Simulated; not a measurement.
# BaSrP (model structure): convergence and level of theory in optics, part 2 of 2

Settings are changed, step by step, from a base run on BaSrP (model structure). The cell was made here by substitution or stacking, whether or not such a phase is known.

DFT, PBE, plane-wave PAW, default files, scalar-relativistic, independent-particle optical response without local fields.

So far. Step 4 (Functional LDA): The strongest peak goes from 6.43 to 6.34 eV, at about the same cost.

## (7) Line width, 0.03 eV (continued)

The absorbance of the free sheet has structure finer than the step of the table below, so its rows give means over 0.5 eV, whole bins alone (the curve runs from 0.3 to 20 eV). Peaks (eV: height): base run 2.50: 8.84, 3.40: 9.18, 4.00: 8.56, 5.60: 8.79, 6.45: 11.6, 14.70: 8.83, 18.75: 9.97; line width, 0.03 eV 2.55: 11.5, 4.00: 12.7, 5.60: 10.0, 6.45: 14.0, 6.60: 10.00, 14.75: 10.7, 18.75: 11.7.

The runs together. The absorbance of the free sheet by photon energy; means over each step:

```
photon energy (eV)  base run (%)  line width, 0.03 eV (%)
               1.0         0.636                    0.602
               1.5         0.583                    0.534
               2.0          3.58                     3.61
               2.5          7.80                     7.86
               3.0          6.77                     6.56
               3.5          8.18                     8.32
               4.0          6.97                     6.92
               4.5          6.40                     6.46
               5.0          5.68                     5.64
               5.5          6.97                     6.93
               6.0          7.61                     7.54
               6.5          9.23                     9.25
               7.0          4.82                     4.78
               7.5          3.86                     3.82
               8.0          3.54                     3.61
               8.5          2.54                     2.52
               9.0          2.00                     1.99
               9.5          2.10                     2.10
              10.0          1.87                     1.86
              10.5          1.73                     1.73
              11.0          1.97                     1.99
              11.5          1.83                     1.83
              12.0          1.84                     1.84
              12.5          1.87                     1.88
              13.0          1.83                     1.84
              13.5          1.29                     1.27
              14.0          3.53                     3.50
              14.5          6.94                     6.99
              15.0          4.47                     4.38
              15.5          4.16                     4.22
              16.0          3.97                     3.90
              16.5          4.77                     4.68
              17.0          6.13                     6.20
              17.5          5.67                     5.61
              18.0          7.10                     7.14
              18.5          7.23                     7.23
              19.0          8.30                     8.33
              19.5          4.18                     4.07
```

The strongest peak stays at 6.43 eV, at about the same cost.

## (8) Functional PBEsol

The cell stays as it is, so only the potential changes with the functional.

This step: DFT, PBEsol, plane-wave PAW, default files, scalar-relativistic, independent-particle optical response without local fields.

Input file input.yaml:

```yaml
crystal:
  lattice:
    - [4.5355854118, 0.0, 0.0]
    - [2.2677927059, 3.9279321877, 0.0]
    - [0.0, 0.0, 29.947570429]
  atoms:
    - { symbol: Ba, position: [0.6666666667, 0.6666666667, 0.2602404852] }
    - { symbol: Sr, position: [0.3333333333, 0.3333333333, 0.3695658075] }
    - { symbol: P, position: [0.0, 0.0, 0.318685577] }
  periodic: [true, true, false]
kpoints:
  mp_grid: { grid: [9, 9, 1] }
scf:
  occupations: { method: fermi_dirac, width: 0.05 }
hamiltonian:
  xc: pbesol
  pseudopotentials: { kind: paw }
output:
  optics:
    e_range: [0, 20]
    de: 0.05
    sigma: 0.1
    drude_damping: 0.1
    nscf_kmesh: { grid: [18, 18, 1] }
    bands: { spectra_wanted_up_to: 20 }
```

On the command line:

```
$ dft run input.yaml --threads 4 --pin off --max-ram 8192MiB --backend cpu --events-out ev --progress --plain --runs-dir out
```

Elapsed: 3.7 min, on 4 threads of Intel Xeon Platinum 8488C (Sapphire Rapids), shared host; peak memory 3.4 GiB; 14 min of CPU time.

Numbers from this step:

```
strongest absorbance peak                           : 6.416 eV
peak absorbance                                     : 11.24 %
spectra valid up to                                 : 27.88 eV
program's estimate of the k-sum error in Im epsilon : 0.13 %
```

The absorbance of the free sheet has structure finer than the step of the table below, so its rows give means over 0.5 eV, whole bins alone (the curve runs from 0.3 to 20 eV). Peaks (eV: height): base run 2.50: 8.84, 3.40: 9.18, 4.00: 8.56, 5.60: 8.79, 6.45: 11.6, 14.70: 8.83, 18.75: 9.97; functional PBEsol 2.50: 8.77, 3.40: 8.94, 3.95: 9.02, 5.60: 8.90, 6.40: 11.2, 14.65: 8.60, 18.70: 10.0.

The runs together. The absorbance of the free sheet by photon energy; means over each step:

```
photon energy (eV)  base run (%)  functional PBEsol (%)
               1.0         0.636                  0.659
               1.5         0.583                  0.667
               2.0          3.58                   4.03
               2.5          7.80                   7.63
               3.0          6.77                   6.96
               3.5          8.18                   8.18
               4.0          6.97                   7.01
               4.5          6.40                   6.54
               5.0          5.68                   5.67
               5.5          6.97                   7.14
               6.0          7.61                   7.64
               6.5          9.23                   9.03
               7.0          4.82                   4.80
               7.5          3.86                   3.78
               8.0          3.54                   3.48
               8.5          2.54                   2.48
               9.0          2.00                   2.00
               9.5          2.10                   2.12
              10.0          1.87                   1.78
              10.5          1.73                   1.78
              11.0          1.97                   1.86
              11.5          1.83                   1.77
              12.0          1.84                   1.80
              12.5          1.87                   1.85
              13.0          1.83                   1.83
              13.5          1.29                   1.30
              14.0          3.53                   4.10
              14.5          6.94                   7.30
              15.0          4.47                   3.63
              15.5          4.16                   4.36
              16.0          3.97                   3.84
              16.5          4.77                   5.13
              17.0          6.13                   5.81
              17.5          5.67                   5.80
              18.0          7.10                   6.99
              18.5          7.23                   7.67
              19.0          8.30                   7.94
              19.5          4.18                   3.91
```

The strongest peak goes from 6.43 to 6.42 eV, at about the same cost.

## (9) What came out

```json
{
  "strongest absorbance peak": "6.43 eV",
  "peak absorbance": "11.7 %"
}
```

**Reading.** In the base run the highest peak of the absorbance, the carriers’ rise at the lowest energies apart, is 11.7 % of normally incident light, at 6.43 eV (E ∥ x, up to 20 eV). In the base run ε includes the program's bounded estimate of what the bands above those summed add. The carriers' damping of 0.1 eV is typed, not computed; it shapes the response at the lowest energies. Spin-orbit coupling is left out of the base run although heavy atoms are present. In the base run the cell is 29.9 Å high, and the in-plane polarisability is (ε − 1) times that height over 4π; a run in another cell uses its own height. The Fermi-Dirac width of 0.05 eV acts as an electron temperature of 580 K in the carriers' term.

[Logs are printed without paths, hosts, clocks, repeated set-up lines and the standing remarks that a program may print on its own settings, such as how far it seeks lower states.]

[Hosts, paths, dates, database ids (printed as entryN), source tags and the programs' standing remarks are cut or masked in the printed files.]
